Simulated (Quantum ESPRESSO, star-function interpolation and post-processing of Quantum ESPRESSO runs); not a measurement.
# Hole density and size of the largest thermoelectric power factor in rutile TiO₂ at 300 K

Rutile becomes n-type easily on reduction, but a thermoelectric couple also needs a p-type leg. Before anyone struggles to dope this oxide with holes, it is worth asking which hole density would make $S^2\sigma$ largest at 300 K, and what its valence band would then offer. The relaxation time $\tau$ is taken as constant. The p-type crystal is hypothetical here: such hole densities are hard to reach in rutile.

The masses below are computed. The cell is the measured one, held fixed, and the starting structure came from the Crystallography Open Database.

| quantity | symbol | value | unit | origin |
| --- | --- | --- | --- | --- |
| temperature | $T$ | 300 | K | chosen condition |
| longitudinal mass of the valence valley at the Γ point | $m_l$ | 4.21 | m₀ | computed [1] |
| transverse mass (twofold) of the valence valley at the Γ point | $m_t$ | 2.53 | m₀ | computed [1] |
| number of equivalent valleys | $g$ | 1 | – | computed [1] |
| relaxation time for the last step | $\tau$ | 10 | fs | chosen condition |
| fundamental gap, direct, from the Γ point to the Γ point (context) | $E_g$ | 1.89 | eV | computed [1] |
| measured gap of the crystal, as context (experimental band gap, quoted) | $E_g^{exp}$ | 3.03 | eV | measured [2] |

[1] Computed: Quantum ESPRESSO 7.5, DFT PBE, scalar-relativistic, plane waves, SSSP efficiency pseudopotentials.

[2] Measured: "Polaron-induced phonon localization and stiffening in rutile TiO$_2$" (2016, arXiv:1612.05679); literature value quoted in passing in the theory discussion; measurement method and temperature not stated.

Constants: $h$ = 6.6261×10⁻³⁴ J s; $k_B$ = 1.3806×10⁻²³ J/K; $m_0$ = 9.1094×10⁻³¹ kg; $e$ = 1.6022×10⁻¹⁹ C.

## A student's solution (contains a mistake)

> The density-of-states mass is $m_d=(4.21\times2.53^2)^{1/3}\,m_0=3.00\,m_0$. With one valley at 300 K this gives $N=1.30\times10^{20}\ \mathrm{cm^{-3}}$.
>
> For a hole gas $n=Ne^{\eta}$ and $|S|=(k_B/e)(5/2-\eta)$, so the power factor varies as $e^{\eta}(5/2-\eta)^2$. Setting the derivative to zero gives $\eta=1/2$. The best density is therefore
>
> $$n=1.30\times10^{20}\times e^{0.5}=2.14\times10^{20}\ \mathrm{cm^{-3}}.$$

## Tutor's comment: the gas is already degenerate

The masses, $N$ and the differentiation are right. The statistics are not. Both formulas in the second paragraph require $\eta\ll0$, where $\eta$ is the depth of the Fermi level inside the valence band in units of $k_BT$. The answer $\eta=1/2$ violates the assumption that produced it, and that alone should have stopped the calculation.

The table below shows the damage. At $\eta=0.5$ the true occupation factor is $F_{1/2}=1.1173$, not $e^{0.5}\approx1.65$. The mean energy carried is about $3\,k_BT$, not $2.5\,k_BT$. The exclusion principle pushes holes to higher energies, which keeps the thermopower up and moves the maximum to a larger $\eta$.

## Transport in a parabolic valley

At constant $\tau$, the contribution of holes at energy $E$ to the conductivity is proportional to velocity squared times density of states, hence to $E^{3/2}$, weighted by $-\partial f/\partial E$. Integration by parts gives $\sigma/\tau=ne^2/m_c$ with $n=NF_{1/2}(\eta)$, averaged over directions. The thermopower is the mean of $E$ in the same weighting, less the Fermi energy, divided by $eT$:

$$|S|=\frac{k_B}{e}\left[\frac52\,\frac{F_{3/2}}{F_{1/2}}-\eta\right].$$

Together,

$$\frac{S^2\sigma}{\tau}=\frac{k_B^2N}{m_c}\,\varphi(\eta),\qquad \varphi=F_{1/2}\left[\frac52\,\frac{F_{3/2}}{F_{1/2}}-\eta\right]^2 .$$

The material enters only through $N/m_c\propto g\,m_d^{3/2}/m_c$. The best $\eta$ is the same for every parabolic band.

The universal function φ(η) (normalised Fermi-Dirac integrals F_j(η) = [1/Γ(j+1)] ∫₀^∞ x^j dx/(1 + e^{x−η}) by numerical quadrature):

| η | F_{1/2} | F_{3/2} | φ |
| --- | --- | --- | --- |
| 0.50000 | 1.1173 | 1.3336 | 6.8935 |
| 1.5000 | 2.1449 | 2.9277 | 7.8453 |
| 2.3000 | 3.2816 | 5.0803 | 8.0919 |
| 2.5000 | 3.6070 | 5.7689 | 8.0986 |
| 2.7000 | 3.9479 | 6.5241 | 8.0883 |
| 3.5000 | 5.4580 | 10.271 | 7.9214 |

Finer rows put the maximum at $\eta^*=2.47$; a parabola through the three highest printed rows gives the same to about a hundredth. Quadrature there yields $F_{1/2}=3.56$ and $\varphi^*=8.10$.

## The working redone

The valley is an ellipsoid, so conduction needs the harmonic mean of the masses:

$$m_c=\frac{3}{1/4.21+2/2.53}\,m_0=2.92\,m_0 .$$

The effective density of states, with $10^{-6}$ converting m⁻³ to cm⁻³, is

$$N=2g\left(\frac{2\pi m_dk_BT}{h^2}\right)^{3/2}=2\times3.00^{3/2}\times(5.399\times10^{16})^{3/2}\times10^{-6}=1.30\times10^{20}\ \mathrm{cm^{-3}},$$

where $5.399\times10^{16}\ \mathrm{m^{-2}}$ is $2\pi m_0k_BT/h^2$. The best density follows:

$$n^*=NF_{1/2}=1.30\times10^{20}\times3.56=4.63\times10^{20}\ \mathrm{cm^{-3}}.$$

The thermopower there is

$$|S^*|=\frac{k_B}{e}\sqrt{\frac{\varphi^*}{F_{1/2}}}=86.17\ \mathrm{\mu V/K}\times\sqrt{\frac{8.10}{3.56}}=130\ \mathrm{\mu V/K}.$$

With $N=1.30\times10^{26}\ \mathrm{m^{-3}}$,

$$\left(\frac{S^2\sigma}{\tau}\right)^*=\frac{(1.3806\times10^{-23})^2\times1.30\times10^{26}\times8.10}{2.92\times9.1094\times10^{-31}}=7.55\times10^{10}\ \mathrm{W/(m\,K^2\,s)}.$$

For the chosen $\tau=10$ fs, and with $1\ \mathrm{W/(m\,K^2)}=10^4\ \mathrm{\mu W/(cm\,K^2)}$,

$$S^2\sigma=7.55\times10^{10}\times10^{-14}\times10^4=7.55\ \mathrm{\mu W/(cm\,K^2)}.$$

| step | symbol | value | unit |
| --- | --- | --- | --- |
| density-of-states mass of one valley | $m_d$ | 3.00 | m₀ |
| conductivity mass | $m_c$ | 2.92 | m₀ |
| effective density of states | $N$ | 1.30×10²⁰ | cm⁻³ |
| reduced Fermi level at the maximum | $\eta^*$ | 2.47 | – |
| F_{1/2} at the maximum | $F_{1/2}$ | 3.56 | – |
| φ at the maximum | $\varphi^*$ | 8.10 | – |
| best carrier density | $n^*$ | 4.63×10²⁰ | cm⁻³ |
| size of the thermopower there | $∣S^*∣$ | 130 | μV/K |
| largest S²σ/τ | $(S^2\sigma/\tau)^*$ | 7.55×10¹⁰ | W/(m K² s) |
| power factor at the chosen τ | $S^2\sigma$ | 7.55 | μW/(cm K²) |

## Against the full bands

The reference is a Boltzmann calculation with the full interpolated bands, again rigid and at constant $\tau$.

S²σ/τ of the full bands against density (computed: star-function interpolation and post-processing of Quantum ESPRESSO runs, DFT PBE, scalar-relativistic, plane waves, SSSP efficiency pseudopotentials):

| density (cm⁻³) | S²σ/τ (W/(m K² s)) |
| --- | --- |
| 3.00×10¹⁹ | 3.79×10¹⁰ |
| 1.00×10²⁰ | 5.96×10¹⁰ |
| 3.00×10²⁰ | 6.90×10¹⁰ |
| 1.00×10²¹ | 5.38×10¹⁰ |

Its maximum is the vertex of a parabola in $\ln(S^2\sigma/\tau)$ against $\log n$ through the three highest points, good to some ten per cent.

| quantity | this estimate | held against | unit | estimate less reference |
| --- | --- | --- | --- | --- |
| best density | 4.63×10²⁰ | 2.7×10²⁰ (a) | cm⁻³ | +1.93×10²⁰ (+71 %) |
| largest S²σ/τ | 7.55×10¹⁰ | 6.91×10¹⁰ (a) | W/(m K² s) | +6.4×10⁹ (+9.3 %) |

(a) Full calculation: star-function interpolation and post-processing of Quantum ESPRESSO runs, DFT PBE, scalar-relativistic, plane waves, SSSP efficiency pseudopotentials.

Against the full bands, the parabolic valley puts the height 9.3 % too high and the density 71 % too high.

The maximum is very broad, which makes this miss less serious than it looks. The reference density corresponds to $F_{1/2}\approx2.1$, close to the row $\eta=1.5$, where $\varphi$ is only 3 % below its peak. For the same reason, a small tilt of the curve shifts its top a long way.

Further hole bands are not the cause: at the Γ point the next ones lie roughly 0.45 eV deeper, too far to hold many holes. The full calculation shows lighter holes instead. Even when dilute, they behave as if the density-of-states mass were roughly 2.5 m₀ and the conductivity mass roughly 2.2 m₀. Since $n^*$ goes as $m_d^{3/2}$, this lowers the best density by about a quarter. It hardly changes the height, because $N/m_c$ stays nearly the same. At high density the thermopower also falls faster than in a parabolic band with these lighter masses, which cuts the high-density side and moves the maximum further down. Both calculations use the same Kohn-Sham method, so these differences come from the band shape away from the edge or from the interpolation; the comparison does not separate the two.

The student's $2.14\times10^{20}\ \mathrm{cm^{-3}}$ lies nearer the reference than the correct parabolic result. That is luck: too small an $\eta$ is partly offset by too many holes at that $\eta$, and the remainder happens to resemble the shift found with the full bands.

The comparison does not test the PBE masses themselves. If all masses scale together, $n^*$ goes as $m^{3/2}$ and the height as $m^{1/2}$; masses 20 % heavier would raise $n^*$ by about 30 % and the height by about 10 %. The gap, badly underestimated by PBE, does not enter: computed or measured, it is dozens of $k_BT$, so thermally excited electrons are negligible.

For a rutile with band-like holes, the answer is thus a few $10^{20}\ \mathrm{cm^{-3}}$, with $S^2\sigma/\tau$ near $7\times10^{10}\ \mathrm{W/(m\,K^2\,s)}$.

## Where the formula holds

- **Temperature.** The occupied energies, a few $k_BT$ beyond the Fermi level, must stay in the parabolic part of the band. At the optimum in rutile this is already strained at 300 K; hotter, the full bands are needed.
- **Doping.** Dopants must be fully ionised and leave the band edge alone. At these densities, gap narrowing and impurity bands are likely to matter. If $zT$ is the aim, the best density is lower, because electronic heat conduction grows with $\sigma$.
- **Scattering.** For acoustic phonons $\tau$ falls as the density of states rises. The optimum then moves to lower $\eta$, and the heavy mass loses its advantage.
- **Size.** Grains and films must be much larger than the mean free path, roughly a nanometre at 10 fs. Below that, boundary scattering and quantised subbands take over.
- **Coupling.** Band transport needs a level broadening $\hbar/\tau$ small against the hole energies. At 10 fs it is roughly 0.07 eV, about as large as the Fermi depth at the optimum. In a polar oxide with such heavy holes, stronger coupling to the lattice leads to small polarons that move by thermally activated hopping, and neither the parabolic formula nor the full-band reference then applies.

Wall times in the study that this comes from, which may hold more runs than are used here (Quantum ESPRESSO's pw.x, PBE, TiO2, 6 atoms, cutoff 60 Ry), all on 4 MPI ranks of Arm Neoverse V2, shared host:

| run | k-mesh | dense mesh | wall time |
| --- | --- | --- | --- |
| SCF | 6×6×10 | – | 37 s |
| states at fixed density | 10×10×14 | 10×10×14 | 35 s |
| bands at fixed density | – | – | 44 s |

Each time is that of one step. Some steps read the files of earlier runs, which need not all be listed here.
